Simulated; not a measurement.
## Charge state +1 of C_P in InP (F-43m)

Aim: the structure, spin and electronic states of C_P in InP (F-43m) with charge +1. The model is a cell of 54 host atoms with 1 P taken out and 1 C put in.

Calculated with an electronic-structure code; plane-wave PAW DFT, r2SCAN and HSE06; relaxation and single points of a defect supercell at fixed charge in a uniform background.

This is a report of a sequence of runs, with most program output left out.

In doubt: the hybrid run may have settled on a false gap or state (step 4), so the values of those runs are not to be relied on.

### Step 1. The starting structure

The cell holds 54 atoms: 27 In, 26 P and 1 C. Cell: a = 12.532 Å, b = 12.532 Å, c = 12.532 Å, α = 60.0°, β = 60.0°, γ = 60.0°. It derives from InP (space group F-43m). Nearest the centre at fractional (0.417, 0.417, 0.417): C28 at 0.00 Å, In29 at 2.56 Å, In45 at 2.56 Å, In33 at 2.56 Å, In27 at 2.56 Å, P46 at 4.18 Å, P34 at 4.18 Å, P30 at 4.18 Å. The cell carries charge +1.

Coordinates:

```xyz
54
Lattice="0.0000 8.8613 8.8613 8.8613 0.0000 8.8613 8.8613 8.8613 0.0000" Properties=species:S:1:pos:R:3 pbc="T T T"
In    0.0000    0.0000    0.0000
P     1.4768    1.4768    1.4768
In    2.9537    2.9537    0.0000
P     4.4307    4.4307    1.4768
In    5.9076    5.9076    0.0000
P     7.3844    7.3844    1.4768
In    2.9537    0.0000    2.9537
P     4.4307    1.4768    4.4307
In    5.9075    2.9537    2.9537
P     7.3845    4.4307    4.4307
In    8.8613    5.9076    2.9537
P    10.3383    7.3844    4.4307
In    5.9076    0.0000    5.9076
P     7.3844    1.4768    7.3844
In    8.8613    2.9537    5.9076
P    10.3383    4.4307    7.3844
In   11.8152    5.9076    5.9076
P    13.2920    7.3844    7.3844
In    0.0000    2.9537    2.9537
P     1.4768    4.4307    4.4307
In    2.9537    5.9075    2.9537
P     4.4307    7.3845    4.4307
In    5.9076    8.8613    2.9537
P     7.3844   10.3383    4.4307
In    2.9537    2.9537    5.9075
P     4.4307    4.4307    7.3845
In    5.9075    5.9075    5.9075
C     7.3845    7.3845    7.3845
In    8.8613    8.8613    5.9075
P    10.3383   10.3383    7.3845
In    5.9076    2.9537    8.8613
P     7.3844    4.4307   10.3383
In    8.8613    5.9075    8.8613
P    10.3383    7.3845   10.3383
In   11.8152    8.8613    8.8613
P    13.2920   10.3383   10.3383
In    0.0000    5.9076    5.9076
P     1.4768    7.3844    7.3844
In    2.9537    8.8613    5.9076
P     4.4307   10.3383    7.3844
In    5.9076   11.8152    5.9076
P     7.3844   13.2920    7.3844
In    2.9537    5.9076    8.8613
P     4.4307    7.3844   10.3383
In    5.9075    8.8613    8.8613
P     7.3845   10.3383   10.3383
In    8.8613   11.8152    8.8613
P    10.3383   13.2920   10.3383
In    5.9076    5.9076   11.8152
P     7.3844    7.3844   13.2920
In    8.8613    8.8613   11.8152
P    10.3383   10.3383   13.2920
In   11.8152   11.8152   11.8152
P    13.2920   13.2920   13.2920
```

Known beforehand: the electronic dielectric constant, 11.88, and the static one, 14.87, computed on the host (DFPT, PBEsol).

The cell's shortest repeat is 12.5 Å.

### Step 2. Relaxation, r2SCAN

Each atom starts 0.05 Å or so off its site in a random direction: a symmetric start keeps its symmetry, and would miss off-centre moves and Jahn–Teller distortions. Forces are taken on a 2×2×2 shifted mesh. The cell holds 1 electron fewer than the neutral one, with a uniform background that keeps it neutral on the whole.

qp1.relax/input.yaml reads:

```yaml
crystal:
  lattice:
    - [0.0, 2.95377733, 2.95377733]
    - [2.95377733, 0.0, 2.95377733]
    - [2.95377733, 2.95377733, 0.0]
  atoms:
    - { symbol: In, position: [0.0, 0.0, 0.0] }
    - { symbol: P, position: [0.25, 0.25, 0.25] }
  supercell: [3, 3, 3]
  defects: [{ substitution: { at: 27, symbol: C } }]
total_charge: 1
basis:
  ecutwfc: 500
  xc_grid: 2
hamiltonian:
  xc: r2scan
  pseudopotentials: { kind: paw, paw: { folder: soft_1 } }
kpoints:
  mp_grid: { grid: [2, 2, 2], shift: [0.5, 0.5, 0.5] }
scf:
  occupations: { method: fixed }
  max_iter: 100
output:
  forces: true
  charged_corrections:
    epsilon: 11.88
    static_epsilon: 14.87
    defect_position: [0.416667, 0.416667, 0.416667]
relax:
  f_tol: 0.02
  max_steps: 60
  random_displacement: { amplitude: 0.05, seed: 5809 }
checkpoint:
  write: "../qp1.relax.run"
  compress: false
  write_wavefunctions: true
  write_every: 100000
```

Started as:

```bash
$ dft run input.yaml --threads 32 --pin off --max-ram 84787MiB --backend cuda --events-out ev --progress --plain --runs-dir out --max-vram 78GiB
```

The job ended after 13 s (1 × NVIDIA GB200 with 32 threads of Arm Neoverse V2, shared host; peak memory 3.5 GiB; 42 s of CPU time).

Relaxation path:

| step | energy less that of the first step (eV) | largest force component (eV/Å) |
| --- | --- | --- |
| 1 | 0.0000 | 1.5820 |
| 2 | -1.5004 | 0.7081 |
| 3 | -2.0015 | 0.1770 |
| 4 | -2.0194 | 0.0438 |
| 5 | -2.0207 | 0.0579 |
| 6 | -2.0221 | 0.0023 |

The atoms that moved most (Å, from the sites as typed, ahead of the random displacement, the mean shift of all atoms taken out):

| atom | dx | dy | dz | length |
| --- | --- | --- | --- | --- |
| In27 | 0.183 | 0.183 | 0.185 | 0.318 |
| In29 | -0.179 | -0.180 | 0.188 | 0.316 |
| In45 | 0.187 | -0.181 | -0.174 | 0.313 |
| In33 | -0.180 | 0.187 | -0.175 | 0.313 |
| P30 | -0.042 | -0.042 | -0.030 | 0.067 |
| P34 | -0.043 | -0.024 | -0.045 | 0.067 |
| P46 | -0.025 | -0.042 | -0.045 | 0.066 |
| P32 | 0.019 | 0.036 | -0.042 | 0.059 |

The largest force component ends at 0.0023 eV/Å, within the tolerance of 0.02 eV/Å. The energy fell by 2.02 eV, counted from the randomly displaced start.

Neighbours of C28 at the end:

```
atom  distance (Å)
In27         2.228
In29         2.243
In45         2.250
In33         2.251
 P22         4.121
 P10         4.121
 P26         4.122
 P40         4.124
 P24         4.124
 P16         4.124
 P12         4.124
 P32         4.125
 P44         4.125
 P30         4.125
 P46         4.126
 P34         4.126
```

### Step 3. Levels and charges at this geometry

This run also reports how far each state near the gap is spread.

qp1.semi/input.yaml reads:

```yaml
crystal:
  checkpoint: "../qp1.relax.run"
  host: checkpoint
total_charge: 1
basis:
  ecutwfc: 500
  xc_grid: 2
hamiltonian:
  xc: r2scan
  pseudopotentials: { kind: paw, paw: { folder: soft_1 } }
kpoints:
  mp_grid: { grid: [2, 2, 2], shift: [0.5, 0.5, 0.5] }
scf:
  occupations: { method: fixed }
  max_iter: 100
output:
  forces: true
  charged_corrections:
    epsilon: 11.88
    static_epsilon: 14.87
    defect_position: [0.416667, 0.416667, 0.416667]
  eigenvalues: true
  eigenstates: { localisation: true }
checkpoint:
  read: "../qp1.relax.run"
  write: "../qp1.semi.run"
  compress: false
  write_wavefunctions: false
  write_every: 100000
```

The job ended after 3.1 s (1 × NVIDIA GB200 with 32 threads; peak memory 2.3 GiB; 31 s of CPU time).

From eigenstates.tsv, first k-point; energies on the run's zero. The participation number counts the atoms that a state is spread over, of 54; bands count from 0.

```
spin  band  energy (eV)  occupation  participation  largest share on  share
both   236        5.719        2.00           34.0               P16   0.05
both   237        5.738        2.00           35.6               C28   0.06
both   238        5.739        2.00           35.5               C28   0.06
both   239        5.936        2.00           40.8               P26   0.04
both   240        5.943        2.00           40.7               P22   0.04
both   241        6.393        2.00           38.5               C28   0.04
both   242        6.398        0.00           38.3               C28   0.04
both   243        7.978        0.00           41.0               C28   0.06
both   244        8.310        0.00           52.6              In53   0.02
both   245        8.548        0.00           46.4              In53   0.04
both   246        8.700        0.00           41.5              In27   0.06
```

### Step 4. Levels and charges at this geometry, HSE06

Exact exchange opens the gap and lessens the self-interaction that spreads bound carriers; this run is a single point, since a relaxation would cost many times more. This run also reports how far each state near the gap is spread.

qp1.hybm/input.yaml, as its differences from qp1.semi/input.yaml of step 3:

```diff
@@ -5,6 +5,6 @@
 basis:
-  ecutwfc: 500
+  ecutwfc: 420
   xc_grid: 2
 hamiltonian:
-  xc: r2scan
+  xc: hse06
   pseudopotentials: { kind: paw, paw: { folder: soft_1 } }
@@ -24,4 +24,3 @@
 checkpoint:
-  read: "../qp1.relax.run"
-  write: "../qp1.semi.run"
+  write: "../qp1.hybm.run"
   compress: false
```

Wall time 26 s (1 × NVIDIA GB200 with 32 threads); peak memory 4.6 GiB; 2 min of CPU time.

Under HSE06 at a 2×2×2 shifted mesh the largest force component on this structure is 0.03 eV/Å.

From the caveats of place-levels on the HSE06 run of this state at a 2×2×2 shifted mesh, each cut to its opening words:

- charge +1: how wide its charge is, is not read beside other atoms or cores, and a band state would take no correction
- charge +1: a band-filling correction moves a carrier to the host's band edge, which changes its energy by -0.221 eV
- charge +1: filled levels lie above empty ones at the fixed electron count
- charge +1: flagged: frontier gap under zero transfer term shift

### Step 5. What came out

```
charge                                                                 : +1
total moment                                                           : none, the run has no spin polarisation
energy gained in the first finished relaxation of this state as set up : 2.02 eV, from the randomly displaced start
largest displacement from the ideal sites (r2SCAN)                     : 0.32 Å
neighbours of C28 (r2SCAN)                                             : In 2.23, In 2.24, In 2.25, In 2.25, P 4.12, P 4.12, P 4.12, P 4.12, P 4.12, P 4.12, P 4.12, P 4.13, P 4.13, P 4.13 Å
move of C28 off its site                                               : 0.01 Å
states at the filling edge (r2SCAN, 2×2×2 shifted mesh)                : highest filled above lowest empty
states at the filling edge (HSE06, 2×2×2 shifted mesh)                 : highest filled above lowest empty
```

**Reading.** At charge +1 the cell relaxes by 2.02 eV from its start (a figure that depends in part on that start) in its first finished relaxation; after the last one (r2SCAN) atoms stand up to 0.32 Å from the ideal sites. place-levels (HSE06) holds charge +1 at 0 μB (lowest) and 2 μB (0.06 eV over the lowest), and puts (+1/0) at 0.00 eV (with band filling) (no change of the lowest state) above the valence top, with a gap of 1.34 eV. The energy fell by 2.022 eV from the randomly displaced start; against the sites as typed, In27 ends farthest off, by 0.32 Å, once the mean shift is taken out. Under r2SCAN at a 2×2×2 shifted mesh, the highest filled level lies above the lowest empty one, over k-points or spin channels, which fixed occupations don't describe. Under r2SCAN at a 2×2×2 shifted mesh, the place-levels run that reads this state adds a band-filling term of -0.27 eV, which it does where it finds carriers beyond a band edge of the host. Under HSE06 at a 2×2×2 shifted mesh, the highest filled level lies above the lowest empty one, over k-points or spin channels, which fixed occupations don't describe. Under HSE06 at a 2×2×2 shifted mesh, the place-levels run that reads this state adds a band-filling term of -0.22 eV, which it does where it finds carriers beyond a band edge of the host. Limits (r2SCAN results): r2SCAN makes the gap too small and tends to spread out bound carriers; spin–orbit coupling, which can matter with heavy atoms, is left out.

[Logs are printed without paths, hosts, clocks, repeated set-up lines and the standing remarks that a program may print on its own settings, such as how far it seeks lower states.]

[Hosts, paths, dates, database ids (printed as entryN), source tags and the programs' standing remarks are cut or masked in the printed files.]

[A defect's name tells the site on which it was built; relaxed atoms can leave that site.]

[For some hosts the program warned that the k-mesh of the response run may be too coarse for force constants and the static dielectric constant; such warnings are not shown here.]
